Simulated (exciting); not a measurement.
# Core excitons at the S K edge of LaSF, part 2 of 3

How far do the exchange and direct terms reshape the S K edge of LaSF?

exciting sodium; X-ray absorption, core-level Bethe-Salpeter equation, exchange and statically screened direct term, Tamm-Dancoff, all-electron LAPW+lo LDA.

So far. Step 3 (A richer basis for the empty states): Against the first ground state the total energy moves by -17 meV an atom and the gap by 0.00 eV.

**4. Screening, kernels and BSE for S atom 3**

The absorber has 1 La at 2.94 Å, 4 La at 2.98 Å, 4 F at 3.18 Å and 4 S at 3.55 Å (13-fold, site symmetry 4mm).

input.xml

```
<input>
  <title>LaSF</title>
  <structure speciespath="." autormt="false" epslat="1.0e-5">
    <crystal>
      <basevect>7.6416745014 0.0000000000 0.0000000000</basevect>
      <basevect>0.0000000000 7.6416745014 0.0000000000</basevect>
      <basevect>0.0000000000 0.0000000000 13.2358307471</basevect>
    </crystal>
    <species speciesfile="La.xml" rmt="2.464">
      <atom coord="0.0000000000 0.5000000000 0.7699500000"/>
      <atom coord="0.5000000000 0.0000000000 0.2300500000"/>
    </species>
    <species speciesfile="S.xml" rmt="2.300">
      <atom coord="0.0000000000 0.5000000000 0.3496000000"/>
      <atom coord="0.5000000000 0.0000000000 0.6504000000"/>
    </species>
    <species speciesfile="F.xml" rmt="2.275">
      <atom coord="0.5000000000 0.5000000000 0.0000000000"/>
      <atom coord="0.0000000000 0.0000000000 0.0000000000"/>
    </species>
  </structure>
  <groundstate do="skip" xctype="LDA_PW" ngridk="4 4 2" rgkmax="7" gmaxvr="14" nempty="8" swidth="0.001" maxscl="100" epsengy="1e-5"/>
  <xs xstype="BSE" ngridk="3 3 2" ngridq="3 3 2" vkloff="0.097 0.273 0.493" rgkmax="7" nempty="67" gqmax="3" lmaxapwwf="5" lmaxemat="2" broad="0.01654" tevout="true">
    <energywindow intv="87.385 89.002" points="439"/>
    <screening screentype="full" nempty="95"/>
    <BSE xas="true" xasspecies="2" xasatom="1" xasedge="K" bsetype="singlet" nstlxas="1 63"/>
    <qpointset>
      <qpoint>0 0 0</qpoint>
    </qpointset>
    <plan>
      <doonly task="xsgeneigvec"/>
      <doonly task="writepmatxs"/>
      <doonly task="scrgeneigvec"/>
      <doonly task="scrwritepmat"/>
      <doonly task="screen"/>
      <doonly task="scrcoulint"/>
      <doonly task="exccoulint"/>
    </plan>
  </xs>
</input>
```

input.xml for the last start (plan only)

```
  <plan>
    <doonly task="bse"/>
  </plan>
```

The run is started by

```bash
OMP_NUM_THREADS=1 mpirun -n 4 exciting
OMP_NUM_THREADS=4 exciting
```

Numbers of over 12 decimals in the logs are rounded to 6 here.

The program printed:

```text
| EXCITING SODIUM started for task xsgeneigvec ( 301)                          =
One-shot GS runs for BSE calculations
One-shot GS runs for k+qmt/2 grids
Info(xsgeneigvec): Generating eigenvectors for Q-point      1
Info(xsgeneigvec): Generation of eigenvectors finished
| EXCITING SODIUM started for task writepmatxs ( 320)                          =
Info(writepmatxs): Momentum matrix elements finished
| EXCITING SODIUM started for task scrgeneigvec ( 401)                         =
One-shot GS runs for BSE calculations
One-shot GS runs for k+qmt/2 grids
Info(xsgeneigvec): Generating eigenvectors for Q-point      1
Using screening GS parameters.
Info(xsgeneigvec): Generation of eigenvectors finished
| EXCITING SODIUM started for task scrwritepmat ( 420)                         =
Info(writepmatxs): Momentum matrix elements finished
Info(scrwritepmat): Momentum matrix elements for screening finished
| EXCITING SODIUM started for task screen ( 430)                               =
Info(screenlauncher): Calculating screening for unshifted q-grid.
Info(screenlauncher): Number of q points:       6
Info(screenlauncher): lowest (partially)  unoccupied state:     25
Info(screenlauncher): highest (partially) occupied state  :     24
Info(screenlauncher): number of occupied states considered:   24
Info(screenlauncher): number of unoccupied states considered:   96
Info(screenlauncher): Starting loop over q-points
Info(screenlauncher): Screening for unshifted q-grid finished
Info(screenlauncher): Screening finished
| EXCITING SODIUM started for task scrcoulint ( 440)                           =
Info(scrcoulintlauncher): Setting up screened Coulomb interaction matrix W.
Info(scrcoulintlauncher): Using momentum transfer vectors from list :   1 to  1
Info(scrcoulintlauncher): Calculating screened Coulomb interaction matrix W
Info(scrcoulintlauncher): Momentum transfer list index: iqmt=  1
Info(scrcoulintlauncher): Momentum transfer: vqmtl=   0.000   0.000   0.000
Info(scrcoulintlauncher): Calculating RR block of W
Info(scrcoulint): Inspecting occupations...
Info(setranges_modxs): Number of non-reduced k-points:       18
Info(setranges_modxs): Number of states considered:       92
Info(setranges_modxs): Number of (partially) occupied states:       10
Info(setranges_modxs): Highest (partially) occupied states:       24
Info(setranges_modxs): Number of (partially) unoccupied states:       68
Info(setranges_modxs): Lowest (partially) unoccupied states:       25
Info(scrcoulint): Selecting transitions...
Info(select_transitions): Inspecting transitions in the  band interval:
  lowest occupied state:   1
  highest occupied state:   2
  lowest unoccupied state:  25
  highest unoccupied state:  87
  Opening gap with a scissor of:      0.000/H      0.000/eV
Info(select_transitions): Number of participating transitions:    2268
Info(scrcoulint): Size of file SCCLI will be about     0.040454 GB
Info(scrcoulint): Using q-grid
Info(scrcoulint): Number of reduced q-points:      6
Info(scrcoulint): Number of non-reduced q-points:     18
Info(scrcoulint): Calculating W(G1,G2,qr) fourier coefficients
Info(scrcoulint): Calculating W matrix elements
Info(scrcoulintlauncher): Screened coulomb interaction finished for iqmt=   1
| EXCITING SODIUM started for task exccoulint ( 441)                           =
Info(exccoulintlauncher): Setting up exchange interaction matrix V.
Info(exccoulintlauncher): Using momentum transfer vectors from list :   1 to  1
Info(exccoulintlauncher):Calculating exchange interaction matrix V
Info(exccoulintlauncher): Momentum transfer list index: iqmt=  1
Info(exccoulintlauncher): Momentum transfer: vqmtl=   0.000   0.000   0.000
Info(exccoulintlauncher): Calculating RR block of V
Info(exccoulint): Inspecting occupations...
Info(setranges_modxs): Number of non-reduced k-points:       18
Info(setranges_modxs): Number of states considered:       92
Info(setranges_modxs): Number of (partially) occupied states:       10
Info(setranges_modxs): Highest (partially) occupied states:       24
Info(setranges_modxs): Number of (partially) unoccupied states:       68
Info(setranges_modxs): Lowest (partially) unoccupied states:       25
Info(exccoulint): Selecting transitions...
Info(select_transitions): Inspecting transitions in the  band interval:
  lowest occupied state:   1
  highest occupied state:   2
  lowest unoccupied state:  25
  highest unoccupied state:  87
  Opening gap with a scissor of:      0.000/H      0.000/eV
Info(select_transitions): Number of participating transitions:    2268
Info(exccoulint): Size of file EXCLI will be about     0.040454 GB
Info(exccoulint): Generating plane wave matrix elements for momentum transfer iqmt=   1
  Timing (in seconds)	   :     483.077
Info(exccoulint): Generating V matrix elements
Info(exccoulint): Zeroing Coulomb potential at G+qmt index:  1
Info(exccoulintlauncher): Exchange interaction finished for iqmt=   1
| EXCITING SODIUM started for task bse ( 445)                                  =
Info(bselauncher): Init time:    1.145526
Info(bselauncher): Setting up and diagonalizing BSE Hamiltonian.
Info(bselauncher): Using momentum transfer vectors from list :   1 to  1
Info(bselauncher): Distributing qmt-points over   1 processes.
Info(bselauncher): BSE type: singlet
Info(bselauncher): Momentum transfer list index: iqmt=  1
Info(bselauncher): Momentum transfer: vqmtl=   0.000   0.000   0.000
Info(bse): Inspecting occupations...
Info(setranges_modxs): Number of non-reduced k-points:       18
Info(setranges_modxs): Number of states considered:       92
Info(setranges_modxs): Number of (partially) occupied states:       10
Info(setranges_modxs): Highest (partially) occupied states:       24
Info(setranges_modxs): Number of (partially) unoccupied states:       68
Info(setranges_modxs): Lowest (partially) unoccupied states:       25
Info(select_transitions): Inspecting transitions in the  band interval:
  lowest occupied state:   1
  highest occupied state:   2
  lowest unoccupied state:  25
  highest unoccupied state:  87
  Opening gap with a scissor of:      0.000/H      0.000/eV
Info(select_transitions): Number of participating transitions:    2268
Info(bse): Selecting transitions...
Info(bse):bsegap (eV):  2390.254921
Info(bse): Assembling BSE matrix
  RR/RA blocks of global BSE-Hamiltonian:
  Size of the Hamiltonian:    2268
  Number of k-points:      18
  Distributing matrix to   1 processes
  Local matrix shape   2268 x  2268
Info(bse): max local RAM needed for BSE matrices ~     0.076649 GB
Info(setup_bse_block): Setting up RR part of hamiltonian
Info(setup_bse_block): Singlet spin state
Info(bse): Diagonalizing RR Hamiltonian (TDA)
Info(bse): Invoking Lapack routine ZHEEVR
      2268 eigen solutions found in the interval:
         i1=       1 i2=    2268
Info(bse): Writing excition energies and oscillator strengths to text file.
Info(makespectrum_dist): Making spectrum using formula for coupling with time reversed AR basis.
Info(makespectrum_dist): Using formalism for vanishing momentum transfer.
Info(writederived): Writing quantities derived from the macroscopic dielectric function.
Info(bselauncher): Spectrum finished for iqmt=  1
Info(bselauncher): All done for BSE type singlet
```

Wall time 13 min (4 MPI ranks of Arm Neoverse V1, shared host).

Wall time by task: xsgeneigvec 7.6 s, writepmatxs 7.3 s, scrgeneigvec 5.2 s, scrwritepmat 5.5 s, screen 88 s, scrcoulint 2.3 min, exccoulint 8.2 min, bse 6.7 s.

The S K spectrum of S atom 3 (energy from the Kohn–Sham onset, core level to the lowest empty state found on the meshes used, 2389.87 eV; the ground-state mesh sets it, and the shifted mesh has its lowest transition 0.38 eV above it; Im ε scaled to the maximum of the singlet run; cut below the end of the band set):

| E (eV) | isotropic | ε ⊥ c | ε ∥ c |
| --- | --- | --- | --- |
| -3.0 | 0.02 | 0.02 | 0.02 |
| -2.5 | 0.02 | 0.03 | 0.02 |
| -2.0 | 0.03 | 0.03 | 0.03 |
| -1.5 | 0.04 | 0.04 | 0.03 |
| -1.0 | 0.05 | 0.06 | 0.04 |
| -0.5 | 0.08 | 0.09 | 0.06 |
| 0.0 | 0.13 | 0.15 | 0.10 |
| 0.5 | 0.27 | 0.30 | 0.22 |
| 1.0 | 0.47 | 0.49 | 0.41 |
| 1.5 | 0.45 | 0.50 | 0.36 |
| 2.0 | 0.56 | 0.62 | 0.43 |
| 2.5 | 0.79 | 0.83 | 0.73 |
| 3.0 | 0.98 | 0.96 | 1.03 |
| 3.5 | 0.96 | 0.95 | 0.99 |
| 4.0 | 0.83 | 0.87 | 0.73 |
| 4.5 | 0.63 | 0.68 | 0.52 |
| 5.0 | 0.47 | 0.52 | 0.37 |
| 5.5 | 0.32 | 0.35 | 0.27 |
| 6.0 | 0.28 | 0.30 | 0.26 |
| 6.5 | 0.30 | 0.31 | 0.26 |
| 7.0 | 0.39 | 0.40 | 0.35 |
| 7.5 | 0.50 | 0.47 | 0.54 |
| 8.0 | 0.46 | 0.41 | 0.54 |
| 8.5 | 0.40 | 0.37 | 0.44 |
| 9.0 | 0.43 | 0.36 | 0.56 |
| 9.5 | 0.42 | 0.34 | 0.58 |
| 10.0 | 0.41 | 0.36 | 0.49 |
| 10.5 | 0.33 | 0.32 | 0.36 |
| 11.0 | 0.28 | 0.28 | 0.29 |
| 11.5 | 0.23 | 0.24 | 0.22 |
| 12.0 | 0.23 | 0.25 | 0.18 |
| 12.5 | 0.28 | 0.33 | 0.18 |
| 13.0 | 0.35 | 0.40 | 0.24 |
| 13.5 | 0.31 | 0.32 | 0.28 |
| 14.0 | 0.24 | 0.24 | 0.24 |
| 14.5 | 0.20 | 0.18 | 0.24 |
| 15.0 | 0.20 | 0.18 | 0.26 |
| 15.5 | 0.22 | 0.18 | 0.32 |
| 16.0 | 0.25 | 0.19 | 0.39 |
| 16.5 | 0.23 | 0.19 | 0.32 |
| 17.0 | 0.24 | 0.20 | 0.32 |
| 17.5 | 0.25 | 0.21 | 0.32 |
| 18.0 | 0.22 | 0.22 | 0.22 |
| 18.5 | 0.20 | 0.23 | 0.16 |
| 19.0 | 0.22 | 0.25 | 0.15 |
| 19.5 | 0.19 | 0.22 | 0.14 |
| 20.0 | 0.16 | 0.19 | 0.11 |
| 20.5 | 0.19 | 0.23 | 0.10 |
| 21.0 | 0.19 | 0.22 | 0.13 |
| 21.5 | 0.19 | 0.21 | 0.14 |
| 22.0 | 0.18 | 0.21 | 0.13 |

Maxima (height): 1.1 eV (0.48), 3.1 eV (1.00), 7.6 eV (0.50), 9.1 eV (0.44), 13.1 eV (0.35), 16.1 eV (0.25) and 17.3 eV (0.25); 2 lower ones aren't listed.

The Hamiltonian has 2268 rows. The lowest groups of eigenvalues and the brightest ones, on the scale above (the program counts from the shifted mesh's onset, 0.38 eV higher). Core spinors bring spin-forbidden partners, so dark means forbidden by spin or by symmetry, and the shifted mesh splits states that symmetry would keep together:

| energy (eV) | states within 10 meV | relative strength |
| --- | --- | --- |
| -0.293 | 2 | 0.070 |
| -0.006 | 2 | 0.0070 |
| 0.416 | 2 | 0.18 |
| 0.567 | 2 | 0.098 |
| 0.685 | 2 | 0.19 |
| 0.742 | 2 | 0.023 |
| 2.221 | 2 | 0.82 |
| 2.957 | 4 | 0.70 |
| 3.102 | 2 | 1.00 |
| 3.822 | 4 | 0.86 |
| 7.211 | 2 | 0.89 |
| 7.469 | 2 | 0.70 |
| 12.733 | 2 | 0.63 |

**5. Independent particles**

Changes to input.xml since step 4:

```diff
@@ -25,3 +25,3 @@
     <screening screentype="full" nempty="95"/>
-    <BSE xas="true" xasspecies="2" xasatom="1" xasedge="K" bsetype="singlet" nstlxas="1 63"/>
+    <BSE xas="true" xasspecies="2" xasatom="1" xasedge="K" bsetype="IP" nstlxas="1 63"/>
     <qpointset>
@@ -30,9 +30,3 @@
     <plan>
-      <doonly task="xsgeneigvec"/>
-      <doonly task="writepmatxs"/>
-      <doonly task="scrgeneigvec"/>
-      <doonly task="scrwritepmat"/>
-      <doonly task="screen"/>
-      <doonly task="scrcoulint"/>
-      <doonly task="exccoulint"/>
+      <doonly task="bse"/>
     </plan>
```

The run is started by

```bash
OMP_NUM_THREADS=4 exciting
```

The program printed:

```text
| EXCITING SODIUM started for task bse ( 445)                                  =
Info(bselauncher): Init time:    1.147307
Info(bselauncher): Setting up and diagonalizing BSE Hamiltonian.
Info(bselauncher): Using momentum transfer vectors from list :   1 to  1
Info(bselauncher): Distributing qmt-points over   1 processes.
Info(bselauncher): BSE type: IP
Info(bselauncher): Momentum transfer list index: iqmt=  1
Info(bselauncher): Momentum transfer: vqmtl=   0.000   0.000   0.000
Info(bse): Inspecting occupations...
Info(setranges_modxs): Number of non-reduced k-points:       18
[...]
highest unoccupied state:  87
  Opening gap with a scissor of:      0.000/H      0.000/eV
Info(select_transitions): Number of participating transitions:    2268
Info(bse): Selecting transitions...
Info(bse):bsegap (eV):  2390.254921
Info(bse): IP requested, nothing much to do
Info(bse): Writing excition energies and oscillator strengths to text file.
Info(makespectrum_dist): Making spectrum using formula for coupling with time reversed AR basis.
Info(makespectrum_dist): Using formalism for vanishing momentum transfer.
Info(writederived): Writing quantities derived from the macroscopic dielectric function.
Info(bselauncher): Spectrum finished for iqmt=  1
Info(bselauncher): All done for BSE type IP
```

Run time: 3 s. Hardware: 4 threads.

Maxima (height): 5.3 eV (0.67), 8.4 eV (0.43), 10.8 eV (0.51), 14.2 eV (0.46) and 18.4 eV (0.36); 1 lower ones aren't listed. Against the singlet run the r.m.s. difference is 58 %. Moving the earlier curve by +1.8 eV leaves 31 %. The highest maximum lies at 5.3 eV (0.67), against 3.1 eV (1.00).

**6. Exchange alone**

Changes to input.xml since step 5:

```diff
@@ -25,3 +25,3 @@
     <screening screentype="full" nempty="95"/>
-    <BSE xas="true" xasspecies="2" xasatom="1" xasedge="K" bsetype="IP" nstlxas="1 63"/>
+    <BSE xas="true" xasspecies="2" xasatom="1" xasedge="K" bsetype="RPA" nstlxas="1 63"/>
     <qpointset>
```

The run is started by

```bash
OMP_NUM_THREADS=4 exciting
```

The program printed:

```text
| EXCITING SODIUM started for task bse ( 445)                                  =
Info(bselauncher): Init time:    1.147751
Info(bselauncher): Setting up and diagonalizing BSE Hamiltonian.
Info(bselauncher): Using momentum transfer vectors from list :   1 to  1
Info(bselauncher): Distributing qmt-points over   1 processes.
Info(bselauncher): BSE type: RPA
Info(bselauncher): Momentum transfer list index: iqmt=  1
Info(bselauncher): Momentum transfer: vqmtl=   0.000   0.000   0.000
Info(bse): Inspecting occupations...
Info(setranges_modxs): Number of non-reduced k-points:       18
[...]
Info(setup_bse_block): Setting up RR part of hamiltonian
Info(setup_bse_block): Using RPA approximation
Info(bse): Diagonalizing RR Hamiltonian (TDA)
Info(bse): Invoking Lapack routine ZHEEVR
      2268 eigen solutions found in the interval:
         i1=       1 i2=    2268
Info(bse): Writing excition energies and oscillator strengths to text file.
Info(makespectrum_dist): Making spectrum using formula for coupling with time reversed AR basis.
Info(makespectrum_dist): Using formalism for vanishing momentum transfer.
Info(writederived): Writing quantities derived from the macroscopic dielectric function.
Info(bselauncher): Spectrum finished for iqmt=  1
Info(bselauncher): All done for BSE type RPA
```

Wall time 7.5 s (4 threads).

Maxima (height): 5.3 eV (0.67), 8.4 eV (0.43), 10.8 eV (0.51), 14.2 eV (0.46) and 18.4 eV (0.36); 1 lower ones aren't listed. The spectrum is that of the independent-particle run within 1 %.

[end of part 2 of 3]

[Banner, clock and machine lines of the logs are left out without a mark of their own.]

[Logs are printed without paths, hosts, clocks, repeated set-up lines and the standing remarks that a program may print on its own settings, such as how far it seeks lower states.]

[Hosts, paths, dates, database ids (printed as entryN), source tags and the programs' standing remarks are cut or masked in the printed files.]
